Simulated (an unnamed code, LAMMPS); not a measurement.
# Liquid mixture of toluene and H2O at 300 K (108 atoms): support functions against a reference

Aim: test how closely localised support functions follow the reference on liquid mixture of toluene and H2O at 300 K (108 atoms), and at what cost. A setting counts as converged where the r.m.s. difference of forces stays under 1 % of the r.m.s. force.

Calculated with the unnamed code; Kohn-Sham DFT, PBE+D3(BJ), PAW (set soft_2), plane waves.

## Step 1: The starting structure

The cell holds 108 atoms: 42 C, 60 H and 6 O. Its edges and angles: a = 10.728 Å, b = 10.728 Å, c = 10.728 Å, α = 90.0°, β = 90.0°, γ = 90.0°. 6 toluene, 6 H2O placed at random, at 0.889 g/cm³; overlaps pushed apart, then 10 ps at 450 K with MMFF94 bonds, angles, torsions, charges and radii (Halgren, J. Comput. Chem. 17, 490 (1996)) in harmonic and 12-6 forms; SPC/E water (Berendsen, Grigera and Straatsma, J. Phys. Chem. 91, 6269 (1987)). Snapshot after 20 ps at 300 K and fixed volume.

Limits known from the start: The network of contacts between molecules at the start is that of the classical potential that made the cell, and needn't be the one that DFT or experiment would give. The density was typed from a rule of thumb and may lie off the real one at this temperature. Only the Γ point is sampled, in a cell whose shortest periodic width is 11 Å.

## Step 2: The classical run that made the cell

A classical potential makes the cell.

This step: classical MD, MMFF94 bonds, angles, torsions, charges and radii (Halgren, J. Comput. Chem. 17, 490 (1996)) in harmonic and 12-6 forms; SPC/E water (Berendsen, Grigera and Straatsma, J. Phys. Chem. 91, 6269 (1987)) (LAMMPS 22 Jul 2025 - Update 4).

in.lmp reads:

```
# liquid mixture of toluene and H2O
units real
atom_style full
boundary p p p
bond_style harmonic
angle_style harmonic
dihedral_style opls
improper_style harmonic
special_bonds lj 0 0 0.5 coul 0 0 0.75
read_data data.lmp
neigh_modify delay 0 every 1 check yes one 4000
comm_modify cutoff 12.0
timestep 0.5
thermo_style custom step time temp pe press density
thermo_modify norm yes
# push overlapping molecules apart
pair_style soft 2.6
pair_coeff * * 0.0
variable a equal ramp(1,60)
fix ad all adapt 1 pair soft a * * v_a
velocity all create 450 478366 mom yes dist gaussian
fix lim all nve/limit 0.03
fix lan all langevin 450 450 50 478367 zero yes
thermo 1000
run 3000 post no
unfix ad
pair_style lj/cut/coul/long 9.0
pair_modify mix arithmetic tail yes
pair_coeff 1 1 0.0678 3.3680   # C
pair_coeff 2 2 0.0678 3.5860   # C
pair_coeff 3 3 0.0216 2.5400   # H
pair_coeff 4 4 0.1553 3.1660   # O
pair_coeff 5 5 0.0000 1.0000   # H
kspace_style pppm 1.0e-4
# [... 18 lines left out ...]
compute msd all msd com yes
thermo 5000
fix md all nvt temp 300 300 100
run 20000 post no
print "== T300: mean square displacement over the hold $(c_msd[4]:%.2f) A^2"
unfix md
uncompute msd
write_dump all custom T300.dump id type xs ys zs modify sort id
```

Command:

```
lmp -in in.lmp -log none -nocite
```

Numbers of over 12 decimals in the logs are rounded to 6 here.

The log of the run:

```text
LAMMPS (22 Jul 2025 - Update 4)
Reading data file ...
  orthogonal box = (0 0 0) to (10.72759 10.72759 10.72759)
  108 atoms
  orthogonal box = (0 0 0) to (10.72759 10.72759 10.72759)
  102 bonds
  150 angles
  180 dihedrals
  36 impropers
   Step          Time           Temp          PotEng         Press         Density
         0   0              450            0.15686387    -13610.389      0.88900042
      1000   500            395.21094      1.1553849      14440.773      0.88900042
      2000   1000           446.24289      1.1789994      23905.656      0.88900042
      3000   1500           458.46717      1.2595022      18229.134      0.88900042
PPPM initialization ...
  G vector (1/distance) = 0.27282575
  grid = 5 5 5
  estimated relative force accuracy = 5.0120181e-05
   Step          Time           Temp          PotEng         Press         Density
      3000   1500           458.46717      1.6330035      27886.733      0.88900042
      3100   1550           458.46717     -0.28179126     4095.5621      0.88900042
      3200   1600           458.46717     -0.37789006     3356.4156      0.88900042
      3300   1650           458.46717     -0.48061673     2157.8626      0.88900042
[... 2 lines left out ...]
  Energy initial, next-to-last, final =
      1.63300345836316 -0.477937919379888 -0.480616727145793
  Force two-norm initial, final = 509.78536 31.245559
  Iterations, force evaluations = 300 601
   Step          Time           Temp          PotEng         Press         Density
         0   0              450           -0.48061673     2057.8665      0.88900042
      1000   500            429.60937      0.81381517    -530.72605      0.88900042
      2000   1000           402.74296      0.75247796    -5381.4069      0.88900042
   Step          Time           Temp          PotEng         Press         Density
      2000   1000           426.66829      0.66978709     4702.6631      0.88900042
[... 5 lines left out ...]
   Step          Time           Temp          PotEng         Press         Density
[... 4 lines left out ...]
   Step          Time           Temp          PotEng         Press         Density
[... 2 lines left out ...]
     25000   24000          317.74753      0.32931473     792.36625      0.88900042
     30000   29000          338.89246      0.22936194     4830.8489      0.88900042
     35000   34000          309.72993      0.30041625     5820.8895      0.88900042
     37000   36000          267.58855      0.29506924    -4837.1808      0.88900042
== T300: mean square displacement over the hold 9.83 A^2
```

The input also reads data.lmp (atoms, bonds and types; not printed here).

## Step 3: Plane-wave single point

The first run fixes the reference, at a cutoff of 420 eV.

input.yaml reads:

```yaml
crystal:
  lattice:
    - [10.72759, 0.0, 0.0]
    - [0.0, 10.72759, 0.0]
    - [0.0, 0.0, 10.72759]
  atoms:
    - { symbol: C, position: [0.13822, 0.79798, 0.16874] }
    - { symbol: C, position: [0.07971, 0.84781, 0.05301] }
    - { symbol: C, position: [0.01188, 0.76969, 0.98646] }
    - { symbol: C, position: [0.97344, 0.8101, 0.87358] }
    - { symbol: C, position: [0.97548, 0.93316, 0.8368] }
    - { symbol: C, position: [0.031, 0.0229, 0.91602] }
    - { symbol: C, position: [0.08655, 0.97919, 0.026] }
    - { symbol: H, position: [0.18153, 0.7137, 0.14452] }
    - { symbol: H, position: [0.07551, 0.77952, 0.24463] }
    - { symbol: H, position: [0.20339, 0.86874, 0.20343] }
    - { symbol: H, position: [0.98955, 0.6748, 0.01875] }
    - { symbol: H, position: [0.921, 0.74633, 0.82331] }
    - { symbol: H, position: [0.94088, 0.94814, 0.74232] }
    - { symbol: H, position: [0.03121, 0.12429, 0.89482] }
    - { symbol: H, position: [0.1463, 0.03679, 0.08015] }
    - { symbol: C, position: [0.66728, 0.5794, 0.93145] }
    - { symbol: C, position: [0.56784, 0.65379, 0.87814] }
    - { symbol: C, position: [0.59342, 0.73587, 0.77888] }
    - { symbol: C, position: [0.50424, 0.80339, 0.72265] }
    - { symbol: C, position: [0.38394, 0.7874, 0.76071] }
    - { symbol: C, position: [0.34703, 0.70149, 0.85362] }
    - { symbol: C, position: [0.44293, 0.63344, 0.91682] }
    - { symbol: H, position: [0.70155, 0.63644, 0.01254] }
    - { symbol: H, position: [0.73887, 0.55603, 0.87114] }
    - { symbol: H, position: [0.62682, 0.49319, 0.962] }
    - { symbol: H, position: [0.69194, 0.75315, 0.75512] }
    - { symbol: H, position: [0.51982, 0.86634, 0.63623] }
    - { symbol: H, position: [0.30898, 0.83889, 0.7214] }
    - { symbol: H, position: [0.24826, 0.6817, 0.87108] }
    - { symbol: H, position: [0.42209, 0.57371, 0.99439] }
    - { symbol: C, position: [0.7803, 0.05144, 0.44693] }
    - { symbol: C, position: [0.7027, 0.99303, 0.34166] }
    - { symbol: C, position: [0.58096, 0.02607, 0.33457] }
    - { symbol: C, position: [0.5048, 0.96991, 0.25018] }
    - { symbol: C, position: [0.54986, 0.89726, 0.1481] }
    - { symbol: C, position: [0.6749, 0.86801, 0.15213] }
    - { symbol: C, position: [0.75306, 0.9174, 0.24541] }
    - { symbol: H, position: [0.87245, 0.00264, 0.45852] }
    - { symbol: H, position: [0.72787, 0.05488, 0.53688] }
    - { symbol: H, position: [0.80738, 0.14971, 0.42598] }
    - { symbol: H, position: [0.53716, 0.09028, 0.40071] }
    - { symbol: H, position: [0.41255, 0.00837, 0.23883] }
    - { symbol: H, position: [0.4956, 0.86134, 0.07182] }
    - { symbol: H, position: [0.72065, 0.814, 0.07574] }
    - { symbol: H, position: [0.85177, 0.90084, 0.243] }
    - { symbol: C, position: [0.83054, 0.71681, 0.53325] }
    - { symbol: C, position: [0.8965, 0.59487, 0.56862] }
    - { symbol: C, position: [0.83327, 0.47743, 0.56737] }
    - { symbol: C, position: [0.89959, 0.37055, 0.58218] }
    - { symbol: C, position: [0.03054, 0.37827, 0.60061] }
    - { symbol: C, position: [0.09323, 0.49115, 0.60196] }
    - { symbol: C, position: [0.02271, 0.59838, 0.58872] }
    - { symbol: H, position: [0.72409, 0.69518, 0.54331] }
    - { symbol: H, position: [0.85849, 0.73836, 0.43951] }
    - { symbol: H, position: [0.84756, 0.78501, 0.59873] }
    - { symbol: H, position: [0.73299, 0.47446, 0.54461] }
    - { symbol: H, position: [0.84812, 0.28294, 0.57635] }
    - { symbol: H, position: [0.08992, 0.29033, 0.61248] }
    - { symbol: H, position: [0.19388, 0.48774, 0.62172] }
    - { symbol: H, position: [0.07696, 0.68674, 0.58667] }
    - { symbol: C, position: [0.59674, 0.14403, 0.88914] }
    - { symbol: C, position: [0.50245, 0.1518, 0.78554] }
    - { symbol: C, position: [0.39857, 0.07537, 0.78763] }
    - { symbol: C, position: [0.30033, 0.10021, 0.70581] }
    - { symbol: C, position: [0.31441, 0.18144, 0.60721] }
    - { symbol: C, position: [0.42087, 0.25192, 0.60056] }
    - { symbol: C, position: [0.50828, 0.24328, 0.69362] }
    - { symbol: H, position: [0.66255, 0.06955, 0.88176] }
    - { symbol: H, position: [0.54897, 0.13423, 0.97686] }
    - { symbol: H, position: [0.63912, 0.23925, 0.89524] }
    - { symbol: H, position: [0.3847, 0.01374, 0.86888] }
    - { symbol: H, position: [0.21535, 0.047, 0.71463] }
    - { symbol: H, position: [0.24218, 0.18618, 0.53798] }
    - { symbol: H, position: [0.43476, 0.31849, 0.53041] }
    - { symbol: H, position: [0.59692, 0.30008, 0.69467] }
    - { symbol: C, position: [0.59504, 0.52459, 0.25007] }
    - { symbol: C, position: [0.70272, 0.44423, 0.2084] }
    - { symbol: C, position: [0.82159, 0.49669, 0.20181] }
    [... 24 atom lines left out ...]
    - { symbol: O, position: [0.38128, 0.67838, 0.44676] }
    - { symbol: H, position: [0.40961, 0.66787, 0.53494] }
    - { symbol: H, position: [0.32552, 0.75284, 0.4407] }
    - { symbol: O, position: [0.27905, 0.40866, 0.3811] }
    - { symbol: H, position: [0.20439, 0.4066, 0.43687] }
    - { symbol: H, position: [0.31369, 0.49517, 0.37871] }
kpoints:
  mp_grid: { grid: [1, 1, 1] }
hamiltonian:
  xc: pbe
  dispersion: d3bj
scf:
  occupations: { method: fixed }
output:
  forces: true
  stress: true
  populations: true
  dos:
    method: { smearing: { sigma: 0.08 } }
    de: 0.1
    projected: { site_lists: { C: [C], H: [H], O: [O] } }
  eigenvalues: true
  write_density: true
  write_potential: true
  volumetric_format: npy
  elf: true
```

Command:

```
dft run input.yaml --threads 4 --pin off --max-ram 8192MiB --backend cpu --events-out ev --progress --plain --runs-dir out
```

The log of the run:

```text
Engine: dft, aarch64-unknown-linux-gnu
Pseudopotentials: kind: paw
Pseudopotential: C, paw, valence charge 4, recommended cutoff 420 eV (normal), C.paw
Pseudopotential: H, paw, valence charge 1, recommended cutoff 420 eV (normal), H.paw
Pseudopotential: O, paw, valence charge 6, recommended cutoff 420 eV (normal), O.paw
[... 5 lines on functional and potentials left out ...]
Crystal: 108 atoms, lattice volume = 1234.544 Å³
Basis set: ecut = 420 eV, 24111 PW (Γ), exchange–correlation on 144×144×144 points (8 copies of the dense FFT grid, shifted against one another)
Bands: 240, of which v1, the nominal top of the filled ones, is band 132 counted from 1 (131 counted from 0)
Symmetry: 1 space group operations
Space group: P1 (ITA 1), of the structure as read, at distance tolerance 1.1e-4 Å
k-points: 1
[... 7 lines on functional and potentials left out ...]
Initial density: superposition of atomic densities (neutral atoms: chi_scale 0, normalization atom), corrected by the library's trained network
Initial wavefunctions: pseudopotential atomic-orbital guess
Functional: x = pbe(κ = 0.804, μ = 0.219515), c = pbe(β = 0.066725)
SCF iter   1: F=—  HF=-14906.132096 eV  |F-HF|=—  |Δ(HF+E_count)|=         —  Δρ=3.11e-3  dr2=1.95e-1  ethr=1.77e-3  ⟨swp⟩=5.0  Hψ=849  notcnv=0  defer=104
preconditioner: auto → Resta (q_TF=auto, 2.110 Å⁻¹)  ε∞=2.3  [insulator: Δε(μ)=4.263 eV  Ē_g=15.216 eV  n_scr=178 (ndim 8)  ℏωp=17.2 eV  f_vac=0.248  ε∞_Penn≈2.3]
SCF iter   2: F=—  HF=-14906.100658 eV  |F-HF|=—  |Δ(HF+E_count)|=   3.14e-2  Δρ=1.66e-3  dr2=4.13e-2  ethr=7.38e-5  ⟨swp⟩=2.0  Hψ=298  notcnv=0  defer=106
SCF iter   3: F=—  HF=-14906.101219 eV  |F-HF|=—  |Δ(HF+E_count)|=   5.60e-4  Δρ=6.83e-4  dr2=9.23e-3  ethr=1.56e-5  ⟨swp⟩=3.0  Hψ=279  notcnv=0  defer=106
SCF iter   4: F=—  HF=-14906.100288 eV  |F-HF|=—  |Δ(HF+E_count)|=   9.31e-4  Δρ=2.13e-4  dr2=9.79e-4  ethr=3.50e-6  ⟨swp⟩=2.0  Hψ=277  notcnv=0  defer=106
SCF iter   5: F=—  HF=-14906.100226 eV  |F-HF|=—  |Δ(HF+E_count)|=   6.22e-5  Δρ=8.44e-5  dr2=1.11e-4  ethr=3.71e-7  ⟨swp⟩=2.0  Hψ=410  notcnv=0  defer=106
SCF iter   6: F=—  HF=-14906.100239 eV  |F-HF|=—  |Δ(HF+E_count)|=   1.29e-5  Δρ=4.24e-5  dr2=2.48e-5  ethr=4.20e-8  ⟨swp⟩=2.0  Hψ=270  notcnv=0  defer=102
SCF iter   7: F=—  HF=-14906.101361 eV  |F-HF|=—  |Δ(HF+E_count)|=   1.12e-3  Δρ=1.03e-5  dr2=1.27e-6  ethr=9.39e-9  ⟨swp⟩=2.0  Hψ=270  notcnv=0  defer=102
SCF iter   8: F=—  HF=-14906.101361 eV  |F-HF|=—  |Δ(HF+E_count)|=   5.74e-7  Δρ=5.24e-6  dr2=3.54e-7  ethr=4.81e-10  ⟨swp⟩=2.0  Hψ=270  notcnv=0  defer=102
SCF iter   9: F=-14906.101361 eV  HF=-14906.101361 eV  |F-HF|=4.03e-9  |Δ(HF+E_count)|=   4.06e-9  Δρ=1.30e-6  dr2=2.12e-8  ethr=3.79e-11  ⟨swp⟩=23.0  Hψ=2453  notcnv=0
SCF 1 converged in 9 iterations: F = -14906.101361 eV  dr2 = 2.12e-8
  greatest PAW one-centre occupation: 0.863 electrons in one spin orbital (limit 2), on the O atom at site 102 (counted from 0), in its partial waves of l = 0
WARN: The input density's exchange-correlation potential varies sharply where the density is thin. Do not read a vacuum level from v_tot or v_xc, or from such a field of the output density. On a cell that repeats whose density bears no net charge and no dipole along the vacuum's axis use v_es (v_loc + v_h of the components); [...]
SCF converged after 9 iterations
Free energy (F): -14906.101361 eV
Harris-Foulkes:  -14906.101361 eV  (|F-HF|=4.03e-9)
Internal energy: -14906.101361 eV  (E = F + TS)
E sigma→0 (E₀):  -14906.101361 eV
Fermi energy:    -1.346103 eV
--- Per-component energies (eV) ---
  E_band       = -2078.545540
  E_kinetic    = 5691.633261
  E_local      = -17627.915838  (includes V_loc(G=0)·N_el)
  E_nonlocal   = 1545.722208
  E_hartree    = 6300.953850
  E_xc         = -2989.724639
  E_vxc        = -3742.395527  (∫ρ·V_xc dr)
  E_paw        = -5159.474963  (= ΣΔE_a)
  E_vpaw       = -547.432378  (= ΣTr[D̂ρ^β])
  E_aug_tail   = -0.065299  (compensation charges beyond the density's cutoff)
  E_ewald      = -2661.749865
  E_disp       = -5.480077  (pairwise vdW)
  E_smearing   = -0.000000  (= −TS)
  E_closure    = -0.000000  (closes the sum)
  Σ components = -14906.101361   (vs F -14906.101361, Δ=0.00e0)
--- Forces (eV/Å), atoms counted from 1 ---
  atom   1  C      0.36061739     1.97045862     0.09646381
  atom   2  C      1.36249905     3.14647376     3.25693816
  atom   3  C     -0.92507817    -2.17461672    -0.75208006
  atom   4  C     -1.26110453     0.66178769    -0.55670465
  atom   5  C      0.57942807     0.54850877    -0.22965694
  atom   6  C     -0.06983043     0.01754324    -0.06458936
  atom   7  C     -0.35783066    -1.84367857    -1.43957620
  atom   8  H      1.12686157    -1.44219120    -0.07127937
  atom   9  H     -0.78302279    -0.10724874     0.48204502
  atom  10  H      0.31048782    -0.41409520     0.18643045
  atom  11  H      0.32391718     0.20476483    -0.17537270
  atom  12  H     -0.94151940    -1.29173660    -1.63149329
  atom  13  H     -0.09692879     0.68899256     0.14281402
  atom  14  H      0.02604446    -0.66611317    -0.04221134
[...]
atom 107  H      0.97873468     0.45904580    -0.79545589
  atom 108  H     -0.63648986    -0.66708450     0.43936024
  max |Σ_I F_I| component: 3.88e-5 eV/Å
--- Stress (GPa, compression-positive) ---
        1.254521      -0.264310       1.132430
       -0.264308       0.398719       0.143177
        1.132429       0.143174       0.930451
  P = ⅓ Tr σ = 0.8612 GPa (8.612 kbar)
--- Band table (eV) ---
  k-point 0: bands = ["-20.8250", "-20.4801", "-20.2885", "-20.0901", [... 224 levels ...], "10.0635", "10.1088", "10.1668", "10.2494", "10.2772", "10.3764", "10.3974", "10.4660", "10.5184", "10.5538", "10.6009", "10.6634"]
--- Löwdin populations: 108 sites ---
  site symbol       q [e]
     0      C      4.4789
     1      C      3.9227
     2      C      4.1303
[...]
107      H      0.5949
  spilling = 0.012909 (of n_electrons = 264.000000)
```

The job ended after 10 s (4 threads of Arm Neoverse V2, shared host; peak memory 1.2 GiB).

In the SCF lines HF is the Harris–Foulkes energy and dr2 the Hartree energy of the density residual, in eV; the loop may stop once dr2 is under the threshold and the program's other checks hold. Hψ counts applications of the Hamiltonian.

The program notes that the exchange-correlation potential is rough where the density is thin.

The run gave:

| Quantity | Value |
| --- | --- |
| free energy | -14906.1014 eV |
| free energy per atom | -138.0195 eV/atom |
| SCF cycles | 9 |
| pressure | 0.8612 GPa |
| r.m.s. force component | 0.9626 eV/Å |
| longest force | 4.729 eV/Å |
| Fermi energy | -1.346 eV |
| gap (highest filled to lowest empty level) | 4.13 eV |
| spilling of the projection | 0.01291 |

The r.m.s. force component of 0.96 eV/Å sets the scale for the differences below.

[end of part 1 of 3]

[Logs are printed without paths, hosts, clocks, repeated set-up lines and the standing remarks that a program may print on its own settings, such as how far it seeks lower states.]

[Hosts, paths, dates, database ids (printed as entryN), source tags and the programs' standing remarks are cut or masked in the printed files.]

[The MMFF94 radii named for the starting cell were scaled by 0.96; in molecules described by MMFF94, hydrogen bound to N, O or S took a small fixed 12-6 site in their place.]
